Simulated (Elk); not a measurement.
# CaFeAsF: spin-resolved bands and density of states

Aim: the bands and densities of states of CaFeAsF in the lowest state of several starts.

Method: PBE; all-electron APW+lo, Dirac cores, scalar-relativistic bands, in Elk 11.2.3 (patched build).

**1. The structure**

The structure is orthorhombic, space group Pmmn (No. 59). Conventional cell: a = 3.933 Å, b = 3.981 Å, c = 9.019 Å, α = 90.00°, β = 90.00°, γ = 90.00°. Nearest to Ca lie 4 F at 2.36 to 2.37 Å and 4 As at 3.21 Å. Nearest to Fe lie 4 As at 2.51 to 2.62 Å and 4 Fe at 2.80 Å. As has 4 Fe at 2.51 to 2.62 Å and 4 Ca at 3.21 Å nearest. Nearest to F lie 4 Ca at 2.36 to 2.37 Å. Farther neighbours and most contacts between anions are not listed.

The cell comes from a database of computed structures and need not be the stable phase.

**2. Ground-state run**

Bands and densities of states are read from a converged potential, so the magnetic state comes first.

This is the lowest of the starts that converged (antiferro +-).

Moments are seeded by fields in the spheres (the last three columns under atoms), set against the wanted direction and reduced each loop.

Contents of elk.in:

```
tasks
  0

xctype
  20

rgkmax
  7.0

nempty
  8

swidth
  0.001837

reducebf
  0.5

epsengy
  1e-05

maxscl
  100

lmaxi
  3

spinpol
  .true.

sppath
  './'

avec
  7.43292779613 0.00000000000 0.00000000000
  0.00000000000 7.52352126655 0.00000000000
  0.00000000000 0.00000000000 17.04328496046

atoms
  4
  'Ca.in'
  2
  0.5000000000 0.0000000000 0.1440950000   0.000000 0.000000 0.000000
  0.0000000000 0.5000000000 0.8559050000   0.000000 0.000000 0.000000
  'Fe.in'
  2
  0.5000000000 0.5000000000 0.4918570000   0.000000 0.000000 -0.140000
  0.0000000000 0.0000000000 0.5081430000   0.000000 0.000000 0.140000
  'As.in'
  2
  0.5000000000 0.0000000000 0.6809000000   0.000000 0.000000 0.000000
  0.0000000000 0.5000000000 0.3191000000   0.000000 0.000000 0.000000
  'F.in'
  2
  0.5000000000 0.5000000000 0.0005490000   0.000000 0.000000 0.000000
  0.0000000000 0.0000000000 0.9994510000   0.000000 0.000000 0.000000

ngridk
  8 8 4
```

On the command line:

```console
$ OMP_NUM_THREADS=4 elk
```

Numbers of over 12 decimals in the logs are rounded to 6 here.

Log:

```text
Warning(init1): few empty states an atom for a second variation :    8.000000000
 they are its basis, with spin, DFT+U, afieldc (12 by default), in Hartree-Fock and RDMFT; 30 and more for pressures
Warning(gndstate): core states of species 3 leak from the muffin-tin :   0.1982622695E-03

--- INFO.OUT ---
┌─────────────────────────┐
│ Elk code version 11.2.3 │
└─────────────────────────┘

All units are atomic (Hartree, Bohr, etc.)

┌─────────────────────────────────────────────────┐
│ Ground-state run starting from atomic densities │
└─────────────────────────────────────────────────┘

Lattice vectors :
   7.432927796       0.000000000       0.000000000
   0.000000000       7.523521267       0.000000000
   0.000000000       0.000000000       17.04328496

Species : 1 (Ca)
 parameters loaded from : Ca.in
 name : calcium
 nuclear charge    :   -20.00000000
 electronic charge :    20.00000000
 atomic mass :    73057.72475
 muffin-tin radius :    2.400000000
 number of radial points in muffin-tin :    993
 inner part over the whole radius :   0.9970789793E-02
 number on inner part of muffin-tin    :    698
 approximate nuclear radius :   0.6614485811E-04
 number of mesh points to nuclear radius :    321
 atomic positions (lattice), magnetic fields (Cartesian) :
  1 :   0.25000000  0.25000000  0.14409500    0.00000000  0.00000000  0.00000000
  2 :  -0.25000000 -0.25000000 -0.14409500    0.00000000  0.00000000  0.00000000

Species : 2 (Fe)
 parameters loaded from : Fe.in
 name : iron
 nuclear charge    :   -26.00000000
 electronic charge :    26.00000000
 atomic mass :    101799.2075
 muffin-tin radius :    2.345721508
 number of radial points in muffin-tin :    993
 inner part over the whole radius :   0.9963325996E-02
 number on inner part of muffin-tin    :    700
 approximate nuclear radius :   0.7160107270E-04
 number of mesh points to nuclear radius :    332
 atomic positions (lattice), magnetic fields (Cartesian) :
  1 :   0.25000000 -0.25000000  0.49185700    0.00000000  0.00000000 -0.14000000
  2 :  -0.25000000  0.25000000 -0.49185700    0.00000000  0.00000000  0.14000000

Species : 3 (As)
 parameters loaded from : As.in
 name : arsenic
 nuclear charge    :   -33.00000000
 electronic charge :    33.00000000
 atomic mass :    136573.7220
 muffin-tin radius :    2.345721508
 number of radial points in muffin-tin :    993
 inner part over the whole radius :   0.9928426700E-02
 number on inner part of muffin-tin    :    702
 approximate nuclear radius :   0.7712558785E-04
 number of mesh points to nuclear radius :    342
 atomic positions (lattice), magnetic fields (Cartesian) :
  1 :   0.25000000  0.25000000 -0.31910000    0.00000000  0.00000000  0.00000000
  2 :  -0.25000000 -0.25000000  0.31910000    0.00000000  0.00000000  0.00000000

Species : 4 (F)
 parameters loaded from : F.in
 name : fluorine
 nuclear charge    :   -9.000000000
 electronic charge :    9.000000000
 atomic mass :    34631.97045
 muffin-tin radius :    2.000000000
 number of radial points in muffin-tin :    593
 inner part over the whole radius :   0.9949055222E-02
 number on inner part of muffin-tin    :    410
 approximate nuclear radius :   0.5278478738E-04
 number of mesh points to nuclear radius :    175
 atomic positions (lattice), magnetic fields (Cartesian) :
  1 :   0.25000000 -0.25000000  0.00054900    0.00000000  0.00000000  0.00000000
  2 :  -0.25000000  0.25000000 -0.00054900    0.00000000  0.00000000  0.00000000

Total number of atoms per unit cell :    8
Total muffin-tin volume :    399.0931870
 ratio of muffin-tin to unit cell volume :   0.4187356543

Spin treatment :
 spin-polarised
 global magnetic field (Cartesian) :    0.000000000       0.000000000       0.000000000
 collinear magnetisation in z-direction

Number of Bravais lattice symmetries :    8
Number of crystal symmetries         :    8
Crystal has inversion symmetry
Real symmetric eigensolver will be used

k-point grid :      8     8     4
k-point offset :    0.000000000       0.000000000       0.000000000
k-point set is reduced with full crystal symmetry group
Total number of k-points :       75

Muffin-tin radius times maximum |G+k| :    7.000000000
 using average radius
Maximum |G+k| for APW functions       :    3.079819117
Maximum (1/2)|G+k|²                   :    4.742642897
Maximum |G| for potential and density :    12.00000000
Constant for pseudocharge density :    7
 order of it for each species :   14  14  14  14
 order of it for pair densities of each species (exact exchange by exxq0 0: 14) :   11  10  10   6
Radial integration step length :    1

G-vector grid sizes :     30    30    70
Number of G-vectors :    27829

Maximum angular momentum used for
 APW functions            :    8
 outer part of muffin-tin :    6
 inner part of muffin-tin :    3

Number of empty states         :     64
Total number of valence states :    226
Total number of core states    :     80

Third-order local-orbitals added for an l without core states : T
Total number of local-orbitals :    124

Exchange-correlation functional :     20     0     0
 Perdew-Burke-Ernzerhof, Phys. Rev. Lett. 77, 3865 (1996)
 gradient requirement :    1
 generalised gradient approximation (GGA)

Smearing type :    3
 Fermi-Dirac
Smearing width :   0.1837000000E-02
Effective electronic temperature (K) :    580.0787206

Mixing type :    3
 Broyden mixing, J. Phys. A: Math. Gen. 17, L317 (1984)

Kohn-Sham potential initialised from atomic data

┌──────────────────────────────┐
│ Self-consistent loop started │
└──────────────────────────────┘

┌─────────────────┐
│ Loop number : 1 │
└─────────────────┘

Energies :
 Fermi                       :     0.89116449367214E-01
 sum of occupied eigenvalues :     -4999.0737489641
 electron kinetic            :      8781.9879421431
 core electron kinetic       :      7991.2809787531
 Coulomb                     :     -17037.913979336
 Coulomb potential           :     -13260.783558860
 nuclear-nuclear             :     -1111.7212252995
 electron-nuclear            :     -18623.531364439
 Hartree                     :      2697.3386104030
 Madelung                    :     -10407.522199906
 xc potential                :     -520.04976054635
 xc effective B-field        :    -0.193262
 external B-field            :      0.000000
 exchange                    :     -365.99609136793
 correlation                 :     -7.900877
 electron entropic           :    -0.15707913456336E-02
 total energy                :     -8629.8245767916
 (external B-field energy excluded from total)

Density of states at Fermi energy :    142.0516794
 (states/Hartree/unit cell)

Estimated indirect band gap :   0.7836674742E-03
 from k-point 16 to k-point 61
Estimated direct band gap   :   0.4855417239E-02
 at k-point 65

Charges :
 core                        :    80.00000000
 valence                     :    96.00000000
 interstitial                :    8.648489796
 muffin-tins (core leakage)
  species : 1 (Ca)
   atom 1                    :    18.08743554     ( -0.1989052372E-06)
   atom 2                    :    18.08743554     ( -0.1989052372E-06)
  species : 2 (Fe)
   atom 1                    :    25.20577734     ( -0.2244916217E-06)
   atom 2                    :    25.20577734     ( -0.2244916217E-06)
  species : 3 (As)
   atom 1                    :    31.17104888     (  0.2018961861E-03)
   atom 2                    :    31.17104888     (  0.2018961861E-03)
  species : 4 (F)
   atom 1                    :    9.211493343     ( -0.2954245417E-06)
   atom 2                    :    9.211493343     ( -0.2954245417E-06)
 total in muffin-tins        :    167.3515102
 total calculated charge     :    175.9992521
 total charge                :    176.0000000
 error                       :   0.7478623644E-03

Moments :
 interstitial                :   0.3262258232E-16
 muffin-tins
  species : 1 (Ca)
   atom 1                    :   0.1861725734E-04
   atom 2                    :  -0.1861725734E-04
  species : 2 (Fe)
   atom 1                    :    2.246054191
   atom 2                    :   -2.246054191
  species : 3 (As)
   atom 1                    :   0.5316892406E-02
   atom 2                    :  -0.5316892406E-02
  species : 4 (F)
   atom 1                    :  -0.1121899045E-02
   atom 2                    :   0.1121899045E-02
 total in muffin-tins        :  -0.4445228907E-15
 total moment                :  -0.4119003084E-15

[... earlier loops left out ...]

┌──────────────────┐
│ Loop number : 27 │
└──────────────────┘

Energies :
 Fermi                       :     0.211134
 sum of occupied eigenvalues :     -4980.0229130876
 electron kinetic            :      8774.6780344152
 core electron kinetic       :      7990.7641218122
 Coulomb                     :     -17030.503910465
 Coulomb potential           :     -13270.679619049
 nuclear-nuclear             :     -1111.7212252995
 electron-nuclear            :     -18598.539508417
 Hartree                     :      2679.7568232514
 Madelung                    :     -10395.164100940
 xc potential                :     -483.76797038714
 xc effective B-field        :    -0.253358
 external B-field            :      0.000000
 exchange                    :     -364.96763434095
 correlation                 :     -7.889436
 electron entropic           :    -0.15231191149655E-02
 total energy                :     -8628.6844697892
 (external B-field energy excluded from total)

Density of states at Fermi energy :    138.5149867
 (states/Hartree/unit cell)

Estimated indirect band gap :   0.9599905761E-03
 from k-point 72 to k-point 66
Estimated direct band gap   :   0.1031518045E-01
 at k-point 73

Charges :
 core                        :    80.00000000
 valence                     :    96.00000000
 interstitial                :    9.329587104
 muffin-tins (core leakage)
  species : 1 (Ca)
   atom 1                    :    18.17272261     ( -0.1987492269E-06)
   atom 2                    :    18.17272261     ( -0.1987492269E-06)
  species : 2 (Fe)
   atom 1                    :    24.74735609     ( -0.2244915223E-06)
   atom 2                    :    24.74735609     ( -0.2244915223E-06)
  species : 3 (As)
   atom 1                    :    31.38234731     (  0.1982622695E-03)
   atom 2                    :    31.38234731     (  0.1982622695E-03)
  species : 4 (F)
   atom 1                    :    9.032780439     ( -0.2954229954E-06)
   atom 2                    :    9.032780439     ( -0.2954229954E-06)
 total in muffin-tins        :    166.6704129
 total calculated charge     :    175.9992620
 total charge                :    176.0000000
 error                       :   0.7379813307E-03

Moments :
 interstitial                :   0.2334013589E-18
 muffin-tins
  species : 1 (Ca)
   atom 1                    :   0.1266277726E-03
   atom 2                    :  -0.1266277726E-03
  species : 2 (Fe)
   atom 1                    :    2.554300432
   atom 2                    :   -2.554300432
  species : 3 (As)
   atom 1                    :   0.2504698788E-02
   atom 2                    :  -0.2504698788E-02
  species : 4 (F)
   atom 1                    :  -0.1965045813E-02
   atom 2                    :   0.1965045813E-02
 total in muffin-tins        :  -0.4449565716E-15
 total moment                :  -0.4447231702E-15

┌──────────────────────────────┐
│ Self-consistent loop stopped │
└──────────────────────────────┘

Warning : core states of species 3 leak from the muffin-tin :   0.1982622695E-03

Wrote STATE.OUT
```

Run time: 25 min. Hardware: 4 threads of Arm Neoverse V2, shared host; peak memory 0.6 GiB.

Spin moment in the muffin-tin sphere by atom:

| atom | spin moment in the muffin-tin sphere (μB) |
| --- | --- |
| Ca1 | 0.00 |
| Ca2 | 0.00 |
| Fe3 | 2.55 |
| Fe4 | -2.55 |
| As5 | 0.00 |
| As6 | 0.00 |
| F7 | 0.00 |
| F8 | 0.00 |

This step gave:

- density of states at the Fermi level: 5.090 states/eV/cell
- moment between the spheres: 0 μB
- magnetization: 0 μB
- final state: antiferromagnetic

**3. Levels along a path and on the mesh**

The potential is kept. Point names follow a standard table for this cell's lattice and can differ from other conventions. The density of states is interpolated from the levels on the mesh (so its value at the Fermi level can differ from the smeared one of the ground-state run), and the bands are solved anew along a path of special points.

Changes to elk.in since step 2:

```diff
@@ -1,3 +1,5 @@
 tasks
-  0
+  10
+  20
+  15
 
@@ -46,4 +48,4 @@
   2
-  0.5000000000 0.5000000000 0.4918570000   0.000000 0.000000 -0.140000
-  0.0000000000 0.0000000000 0.5081430000   0.000000 0.000000 0.140000
+  0.5000000000 0.5000000000 0.4918570000   0.000000 0.000000 -0.000140
+  0.0000000000 0.0000000000 0.5081430000   0.000000 0.000000 0.000140
   'As.in'
@@ -59 +61,15 @@
   8 8 4
+
+wplot
+  300 60 1
+  -0.35000 0.25000
+
+plot1d
+  7 84
+  0.00000000 0.00000000 0.00000000
+  0.50000000 0.00000000 0.00000000
+  0.50000000 0.50000000 0.00000000
+  0.00000000 0.50000000 0.00000000
+  0.00000000 0.00000000 0.00000000
+  0.00000000 0.00000000 0.50000000
+  0.50000000 0.00000000 0.50000000
```

On the command line:

```console
$ OMP_NUM_THREADS=4 elk
```

Log:

```text
┌─────────────────────────────────┐
│ Elk code version 11.2.3 started │
└─────────────────────────────────┘

Info(readinput): the functional depends on the density's gradient
 muffin-tin radial points multiplied by    2.00000
 (not where nrmtscf is given)

┌───────────────────┐
│ Current task : 10 │
└───────────────────┘
Info(checkmt): changed muffin-tin radius of species 2 (Fe) from   2.4000 to   2.3457
Info(checkmt): changed muffin-tin radius of species 3 (As) from   2.4000 to   2.3457

Info(findsymcrys): atomic basis shift (lattice) :
  0.7500000000      0.2500000000       0.000000000
See GEOMETRY.OUT for new atomic positions

Info(writedos):
 Total density of states written to TDOS.OUT

 Partial density of states written to PDOS_Sss_Aaaaa.OUT
 for all species and atoms

 Spin-quantisation axis :    0.000000000       0.000000000       1.000000000

 Eigenvalues of a random matrix symmetrised with the site
 symmetries in the Yₗₘ basis written to ELMIREP.OUT for all
 species and atoms. Degenerate eigenvalues correspond to
 irreducible representations of each site symmetry group

 Interstitial density of states written to IDOS.OUT

 Fermi energy is at zero in plots

 DOS units are states/Hartree/unit cell

┌───────────────────┐
│ Current task : 20 │
└───────────────────┘

Info(bandstr):
 Band structure plot written to BAND.OUT

 Fermi energy is at zero in plot

 Vertex location lines written to BANDLINES.OUT

┌───────────────────┐
│ Current task : 15 │
└───────────────────┘

Warning(init1): few empty states an atom for a second variation :    8.000000000
 they are its basis, with spin, DFT+U, afieldc (12 by default), in Hartree-Fock and RDMFT; 30 and more for pressures

Info(writelsj):
 muffin-tin L, S and J expectation values written to LSJ.OUT

┌──────────────────┐
│ Elk code stopped │
└──────────────────┘
```

Wall time 2.2 min (4 threads); peak memory 0.8 GiB; 8.3 min of CPU time.

Electronic bands along the path, in eV, zero at the Fermi level; # counts the bands kept:

| point | up #17 | up #18 | up #19 | up #20 | down #17 | down #18 | down #19 | down #20 |
| --- | --- | --- | --- | --- | --- | --- | --- | --- |
| Γ | -0.30 | -0.29 | 0.20 | 0.36 | -0.30 | -0.29 | 0.20 | 0.36 |
| 0.47 of the way | -0.62 | -0.08 | 0.44 | 0.48 | -0.62 | -0.08 | 0.44 | 0.48 |
| X | -1.19 | 0.08 | 0.39 | 0.54 | -1.19 | 0.08 | 0.39 | 0.54 |
| 0.47 of the way | -1.42 | -0.10 | -0.05 | 0.33 | -1.42 | -0.10 | -0.05 | 0.33 |
| S | -2.20 | -0.38 | -0.15 | 0.26 | -2.20 | -0.38 | -0.15 | 0.26 |
| 0.47 of the way | -1.47 | -0.24 | 0.06 | 0.35 | -1.47 | -0.24 | 0.06 | 0.35 |
| Y | -1.15 | 0.03 | 0.62 | 0.66 | -1.15 | 0.03 | 0.62 | 0.66 |
| 0.53 of the way | -0.65 | -0.03 | 0.49 | 0.60 | -0.65 | -0.03 | 0.49 | 0.60 |
| Γ | -0.30 | -0.29 | 0.20 | 0.36 | -0.30 | -0.29 | 0.20 | 0.36 |
| 0.57 of the way | -0.29 | -0.24 | 0.17 | 0.36 | -0.29 | -0.24 | 0.17 | 0.36 |
| Z | -0.29 | -0.22 | 0.16 | 0.36 | -0.29 | -0.22 | 0.16 | 0.36 |
| halfway | -0.65 | -0.05 | 0.48 | 0.50 | -0.65 | -0.05 | 0.48 | 0.50 |
| U | -1.18 | 0.08 | 0.43 | 0.63 | -1.18 | 0.08 | 0.43 | 0.63 |

The density of states has structure finer than the step of the table below, so its rows give means over 0.5 eV, whole bins alone (the curve runs from -9.52 to 6.75 eV). Peaks (eV: height): up -6.69: 7.80, -4.57: 4.68, -3.27: 7.86, 0.44: 6.57; down -6.69: 7.80, -4.57: 4.68, -3.27: 7.86, 0.44: 6.57; Ca1 p up -7.29: 0.031, -6.69: 0.0438, 5.33: 0.0292, 6.26: 0.0437; Ca1 p down -7.29: 0.0307, -6.69: 0.0433, 5.33: 0.0296, 6.26: 0.042; Fe3 d up -3.27: 3.16, -2.94: 2.61, -2.34: 2.35, 0.49: 0.655.

Table of density of states by energy, zero at the Fermi level; means over each step; 7 of 10 lines; values in states/eV/cell:

| energy (eV) | up | down | Ca1 p up | Ca1 p down | Fe3 d up | Fe3 d down | As5 p up |
| --- | --- | --- | --- | --- | --- | --- | --- |
| -8.0 | 0 | 0 | 0 | 0 | 0 | 0 | 0 |
| -7.5 | 2.03 | 2.03 | 0.0171 | 0.0173 | 8.5e-4 | 4.9e-4 | 0.00335 |
| -7.0 | 4.06 | 4.06 | 0.0236 | 0.0234 | 0.00389 | 0.00198 | 0.0122 |
| -6.5 | 3.69 | 3.69 | 0.0188 | 0.0188 | 0.00125 | 6.1e-4 | 0.00538 |
| -6.0 | 2.22 | 2.22 | 0.00514 | 0.00514 | 3.1e-4 | 1.3e-4 | 7.9e-4 |
| -5.5 | 0 | 0 | 0 | 0 | 0 | 0 | 0 |
| -5.0 | 0.112 | 0.112 | 2.8e-4 | 2.4e-4 | 0.0174 | 0.00232 | 0.0122 |
| -4.5 | 2.94 | 2.94 | 0.00802 | 0.00751 | 0.286 | 0.0858 | 0.322 |
| -4.0 | 1.06 | 1.06 | 0.00291 | 0.00247 | 0.318 | 0.0475 | 0.0982 |
| -3.5 | 3.53 | 3.53 | 0.00678 | 0.00788 | 1.43 | 0.147 | 0.380 |
| -3.0 | 3.94 | 3.94 | 0.00485 | 0.00507 | 1.93 | 0.165 | 0.358 |
| -2.5 | 2.12 | 2.12 | 0.00218 | 0.00209 | 1.31 | 0.126 | 0.109 |
| -2.0 | 3.43 | 3.43 | 0.00402 | 0.00355 | 1.44 | 0.459 | 0.284 |
| -1.5 | 2.69 | 2.69 | 0.00323 | 0.00299 | 0.955 | 0.510 | 0.188 |
| -1.0 | 1.80 | 1.80 | 0.00167 | 0.00191 | 0.609 | 0.488 | 0.117 |
| -0.5 | 0.848 | 0.848 | 8.7e-4 | 8.5e-4 | 0.165 | 0.443 | 0.0317 |
| 0.0 | 2.36 | 2.36 | 0.00170 | 0.00225 | 0.145 | 1.68 | 0.0376 |
| 0.5 | 3.96 | 3.96 | 0.00484 | 0.00561 | 0.371 | 2.38 | 0.148 |
| 1.0 | 2.42 | 2.42 | 0.00407 | 0.00347 | 0.118 | 1.46 | 0.111 |
| 1.5 | 0.777 | 0.777 | 0.00136 | 0.00169 | 0.0301 | 0.382 | 0.0810 |
| 2.0 | 0.0154 | 0.0154 | 4.2e-5 | 4.0e-5 | 2.9e-4 | 0.00200 | 8.7e-4 |
| 2.5 | 0.171 | 0.171 | 8.7e-4 | 7.3e-4 | 0.00164 | 0.00338 | 0.00504 |
| 3.0 | 2.40 | 2.40 | 0.0115 | 0.00998 | 0.0748 | 0.213 | 0.0448 |
| 3.5 | 1.75 | 1.75 | 0.00811 | 0.00870 | 0.0521 | 0.164 | 0.0444 |
| 4.0 | 2.98 | 2.98 | 0.0155 | 0.0151 | 0.0769 | 0.177 | 0.0257 |
| 4.5 | 2.43 | 2.43 | 0.00832 | 0.00839 | 0.0350 | 0.0773 | 0.0386 |
| 5.0 | 3.23 | 3.23 | 0.0155 | 0.0153 | 0.0359 | 0.0756 | 0.0619 |
| 5.5 | 3.53 | 3.53 | 0.0221 | 0.0223 | 0.0360 | 0.0680 | 0.0712 |
| 6.0 | 3.39 | 3.39 | 0.0253 | 0.0258 | 0.0372 | 0.0671 | 0.108 |

**4. What came out**

- state: antiferromagnetic
- largest moment: 2.55 μB

Right at the Fermi level (the table gives means over its steps) the density of states is 2.7 states/eV a cell for spin up and 2.7 for spin down. Within the window shown, the centres of the Fe3 d states of the two spins lie 2.3 eV apart, a rough measure of the splitting of the spins. The state is the lowest of the starts that converged. These are Kohn–Sham levels without spin–orbit coupling. With a GGA and lmaxo under 10 this build's totals carry angular errors that reach some ten meV an atom in oxides, so smaller differences are in doubt.

[Logs and program files are shortened in this print: banners, set-up blocks, solver, clock and traceback lines can be left out without a mark of their own.]

[Logs are printed without paths, hosts, clocks, repeated set-up lines and the standing remarks that a program may print on its own settings, such as how far it seeks lower states.]

[Hosts, paths, dates, database ids (printed as entryN), source tags and the programs' standing remarks are cut or masked in the printed files.]

[Where a cell is said to come from a database of computed structures, the database is the Materials Project.]
